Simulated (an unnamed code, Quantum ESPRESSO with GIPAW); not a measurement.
# C_Q, η_Q and the second-order shift of 93Nb in KNbF6

A plane-wave PAW calculation (PBEsol, the unnamed code) gives this electric field gradient, in 10²¹ V/m² and Cartesian axes, at one Nb site of KNbF6 (atom 1; NbF6; site symmetry mmm):

```
     -0.3709       -1.3307        0.0000
     -1.3307       -0.3709        0.0000
      0.0000        0.0000        0.7417
```

93Nb has spin 9/2, Q = -0.32 barn and |γ|/2π = 10.4521 MHz/T. The cell is the P4_2/mcm form of a database entry, atoms relaxed, static and at 0 K. The PAW files were made for PBE.

**Task.** Find C_Q, η_Q and ν_Q, and the shift and width of the central transition under fast MAS at 14.1 T and 16.4 T.

1. The tensor is symmetric and traceless. Its eigenvalues, ordered by size, are V_xx = 0.7417, V_yy = 0.9598 and V_zz = -1.7016.

2. η_Q = (V_xx − V_yy)/V_zz = 0.128.

3. C_Q = eQV_zz/h. One unit of 10²¹ V/m² with one barn gives 24.18 MHz, so C_Q = 24.18 × −0.32 × −1.7016 = 13.166 MHz. A spectrum shows its size, not its sign.

4. ν_Q = 3C_Q/[2I(2I−1)] = 0.549 MHz in size, and P_Q = |C_Q|√(1 + η²/3) = 13.202 MHz.

5. The resonances lie at ν0 = 147.37 and 171.41 MHz, so ν_Q/ν0 is 0.004 at most and second order holds. The centre of gravity moves by δ_Q = −(3/40)(P_Q/ν0)² F × 10⁶ ppm, with F = [I(I+1) − 3/4]/[I²(2I−1)²] = 0.01852: -11.1 ppm at 14.1 T and -8.24 ppm at 16.4 T.

6. Summing the second-order term over orientations gives a full width of 24.8 ppm (3.7 kHz) and 18.3 ppm (3.1 kHz). In ppm both fall as 1/B²: (14.1/16.4)² = 0.739. The spinning rate must pass the static width for this shape to show cleanly.

The run (unnamed code, SCF and fields at the nuclei, PBEsol, KNbF6, 16 atoms, k-mesh 3×3×2, cutoff 420 eV) took 4 s on 4 threads of Intel Xeon Platinum 8488C (Sapphire Rapids), shared host.

[Banner, clock, file and message-heading lines were taken out of the pw.x and gipaw.x logs.]

[Logs are printed without paths, hosts, clocks, repeated set-up lines and the standing remarks that a program may print on its own settings, such as how far it seeks lower states.]

[Hosts, paths, dates, database ids (printed as entryN), source tags and the programs' standing remarks are cut or masked in the printed files.]

[This study's Quantum ESPRESSO runs used a patched development version (8.0dev).]
